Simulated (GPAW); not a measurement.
**Cs2O (R-3m): changed settings of a GW run in GPAW**

A base run on Cs2O (R-3m), then changed inputs.

Program: GPAW 26.7.0. Level of theory: LDA and many-body steps on it, plane waves. Results are calculated unless marked as measured.

### 1. The structure

It takes space group R-3m (No. 166, trigonal). Conventional cell: a = 4.256 Å, b = 4.256 Å, c = 18.990 Å, α = 90.00°, β = 90.00°, γ = 120.00°. Nearest to Cs lie 3 O at 2.86 Å. Nearest to O lie 6 Cs at 2.86 Å. Farther neighbours and most contacts between anions are not listed.

Structure file:

```
Cs O
1.0
     2.12800    1.22860    6.33000
    -2.12800    1.22860    6.33000
     0.00000   -2.45720    6.33000
Cs O
2 1
Direct
  0.25600 0.25600 0.25600
  0.74400 0.74400 0.74400
  0.00000 0.00000 0.00000
```

The cell and positions come from the Crystallography Open Database and are kept as given unless a step says otherwise. Spin-orbit coupling is left out unless a step names it.

### 2. Base

This step: GPAW 26.7.0; G0W0 on LDA, plane waves, PAW.

G0W0 replaces the xc potential by the self-energy, built once from these orbitals. Only a window of levels is corrected, while the sums run over the empty bands that the input names.

The input, run.py:

```python
import json
import numpy as np
from gpaw.mpi import world
from gpaw.response.g0w0 import G0W0

gw = G0W0('full.gpw',
    filename='gw',
    kpts=[0, 6],
    bands=(10, 14),
    ecut=30,
    nbands=37,
    integrate_gamma='WS',
    ppa=True)
gw.calculate()
res = {mode: {k: v for k, v in r.items() if k != 'sigma_eskwn'}
       for mode, r in gw.all_results.items()}

if world.rank == 0:
    with open('result.json', 'w') as f:
        json.dump(res, f, default=lambda x: x.tolist())
```

Launch:

```bash
$ mpirun -n 4 gpaw python run.py
```

Numbers of over 12 decimals in the logs are rounded to 6 here.

Output:

```text
Using integrator: PointIntegrator
FrequencyGridDescriptor(from 0.000+0.000j to 0.000+27.211j eV, 2 points)
Nonperiodic BCs:  [False False False]
Using integrator: PointIntegrator
FrequencyGridDescriptor(from 0.000+0.000j to 0.000+27.211j eV, 2 points)
Nonperiodic BCs:  [False False False]
  ___  _ _ _
 |   || | | |
 | | || | | |
 |__ ||_____|
 |___|

BZ k-points: Symmetries present (total): 12

  [... matrices ...]
64 k-points: 4 x 4 x 4 Monkhorst-Pack grid + [1/8,1/8,1/8]
13 k-points in the irreducible part of the Brillouin zone
       k-points in crystal coordinates                weights
   0:     0.00000000    0.00000000    0.00000000          1/64
   1:     0.25000000    0.00000000   -0.25000000          6/64
   2:     0.25000000    0.00000000    0.00000000          6/64
   3:     0.25000000    0.25000000   -0.25000000          6/64
   4:     0.25000000    0.25000000    0.00000000          6/64
   5:     0.25000000    0.25000000    0.25000000          2/64
   6:     0.50000000    0.00000000    0.00000000          3/64
   7:     0.50000000    0.25000000   -0.25000000          6/64
   8:     0.50000000    0.25000000    0.00000000         12/64
   9:     0.50000000    0.25000000    0.25000000          6/64
          ...
  12:     0.50000000    0.50000000    0.50000000          1/64

Distributing spins, k-points and bands (1 x 2 x 4) over 4 processes
Number of blocks: 1

Quasi particle states:
k-points (IBZ indices): [0, 6]
Band range: (10, 14)
  [... matrices ...]
Computational parameters:
Plane wave cut-off: 30 eV
Number of bands: 37
Coulomb cutoff: None
Broadening: 0.1 eV

fxc modes: GW
Kernel: RPA
Using Godby-Needs plasmon-pole approximation:
  Fitting energy: i*E0, E0 = 1.000 Hartree
Summing all q:

Calculating screened Coulomb potential
No Coulomb truncation
FrequencyGridDescriptor(from 0.000+0.000j to 0.000+27.211j eV, 2 points)
Removing empty qpoint cache files...

Calculating chi0 body with:
    Ground state adapter containing:
    Number of spins: 1
    Number of kpoints: 64
    Number of irreducible kpoints: 13
    Number of completely occupied states: 12
    Number of partially occupied states: 12
    Occupied states memory: 11.71875 M / cpu

    Linear response parametrization:
    q_c: [0.0, 0.0, 0.0]
    Number of frequency points: 2
    Planewave cutoff: 30.0
    Number of bands: 37
    Number of planewaves: 29
    Broadening (eta): 1e-06
    comm.size: 4
    kncomm.size: 4
    blockcomm.size: 1

    Memory estimate of potentially large arrays:
        chi0_wGG: 0.025665 M / cpu
Integrating chi0 body.

Symmetries of q_c:
    Direct symmetries (Uq -> q): 12
    Indirect symmetries (TUq -> q): 0
In total 12 allowed symmetries.

  [... matrices ...]
13 groups of equivalent kpoints. 79.6875% reduction.

Integral kind: response function
Integrating chi0 head and wings.

Symmetries of q_c:
    Direct symmetries (Uq -> q): 12
    Indirect symmetries (TUq -> q): 0
In total 12 allowed symmetries.

  [... matrices ...]
13 groups of equivalent kpoints. 79.6875% reduction.

Integral kind: response function wings

Calculating chi0 body with:
    Ground state adapter containing:
    Number of spins: 1
    Number of kpoints: 64
    Number of irreducible kpoints: 13
    Number of completely occupied states: 12
    Number of partially occupied states: 12
    Occupied states memory: 11.71875 M / cpu

    Linear response parametrization:
[... the further q-points ...]

Results:
f:      Occupation numbers
eps:     KS-eigenvalues [eV]
vxc:     KS vxc [eV]
exx:     Exact exchange [eV]
sigma:   Self-energies [eV]
dsigma:  Self-energy derivatives
Z:       Renormalization factors
qp:      QP-energies [eV]

k-point 0 (0): (0.000, 0.000, 0.000)                GW
band       f     eps     vxc     exx   sigma  dsigma       Z      qp
                                                                   GW
  10   1.000   4.502 -17.801 -22.489   4.698  -0.357   0.737   4.510
  11   1.000   4.502 -17.801 -22.489   4.698  -0.357   0.737   4.510
  12   0.000   6.078  -8.881  -4.831  -2.883  -0.185   0.844   7.063
  13   0.000   8.677 -12.075  -8.025  -2.382  -0.220   0.819  10.043

k-point 1 (6): (0.500, 0.000, 0.000)                GW
band       f     eps     vxc     exx   sigma  dsigma       Z      qp
                                                                   GW
  10   1.000   4.884 -18.752 -23.384   4.705  -0.347   0.742   4.938
  11   1.000   5.133 -19.029 -23.433   4.516  -0.337   0.748   5.217
  12   0.000   8.026  -9.709  -5.662  -2.734  -0.199   0.834   9.122
  13   0.000   8.347  -9.430  -4.841  -2.968  -0.191   0.840   9.708
```

It took 60 s on 4 MPI ranks of Arm Neoverse V1, shared host; peak memory 2.2 GiB.

This step gave:

| Item | Value |
| --- | --- |
| G0W0 gap on the points computed | 1.846 eV |
| least direct G0W0 gap on the computed points | 2.553 eV |
| Z at the valence top | 0.7479 |
| Z at the conduction bottom | 0.8439 |
| starting gap on the mesh | 0.9453 eV |
| k of the valence top | 0.5, 0, 0 |
| k of the conduction bottom | 0, 0, 0 |

The gap on the mesh goes from 0.95 eV to 1.85 eV, a correction of +0.90 eV.

### 3. Point outside the list

Changes to run.py since step 2:

```diff
@@ -7,6 +7,6 @@
     filename='gw',
-    kpts=[0, 6],
+    kpts=[18],
     bands=(10, 14),
-    ecut=30,
-    nbands=37,
+    ecut=40,
+    nbands=57,
     integrate_gamma='WS',
```

Launch:

```bash
$ mpirun -n 4 gpaw python run.py
```

Output:

```text
Using integrator: PointIntegrator
FrequencyGridDescriptor(from 0.000+0.000j to 0.000+27.211j eV, 2 points)
Nonperiodic BCs:  [False False False]
Using integrator: PointIntegrator
FrequencyGridDescriptor(from 0.000+0.000j to 0.000+27.211j eV, 2 points)
Nonperiodic BCs:  [False False False]
  ___  _ _ _
 |   || | | |
 | | || | | |
 |__ ||_____|
 |___|

--- the script ended with ---
IndexError: index 18 is out of bounds for axis 0 with size 13
```

Elapsed: 12 s, on 4 MPI ranks; peak memory 0.68 GiB.

The run stopped with an error after 12 s.

The program's words: IndexError: index 18 is out of bounds for axis 0 with size 13

The fault put into this input: point outside the list.

### 4. The runs together

Times are wall times on 4 MPI ranks of Arm Neoverse V1, shared host, good to a factor of about two.

| run | mesh | bands | screening cutoff (eV) | DFT gap (eV) | gap on the mesh (eV) | direct (eV) | time |
| --- | --- | --- | --- | --- | --- | --- | --- |
| base | 4×4×4 | 37 | 30 | 0.945 | 1.846 | 2.553 | 60 s |

### 5. Outcome

```
base         : 1.846 eV
known limits : not at the basis limit; no spin-orbit coupling
```

In words: Bands and cutoff are finite, so the gap is not at the basis limit. The miss can reach some tenths of an eV and take either sign; the mesh is an error of its own. These stock PAW sets were not made for GW. In the G0W0 run levels were corrected at 2 k points alone, so a gap called «on the mesh» is the least over those, and an edge elsewhere would be missed. Mesh or cutoff lie under what a gap needs, so these runs test behaviour and cost; their gaps are not to be quoted. The many-body steps are scalar-relativistic: spin-orbit coupling is not in them.

[Paths, hosts, dates, memory and timing lines, banners, echoed tables and standing remarks are left out of the program output.]

[Logs are printed without paths, hosts, clocks, repeated set-up lines and the standing remarks that a program may print on its own settings, such as how far it seeks lower states.]

[Runs of the session that timed out or met a known fault of the program may be left out.]

[Hosts, paths, dates, database ids (printed as entryN), source tags and the programs' standing remarks are cut or masked in the printed files.]
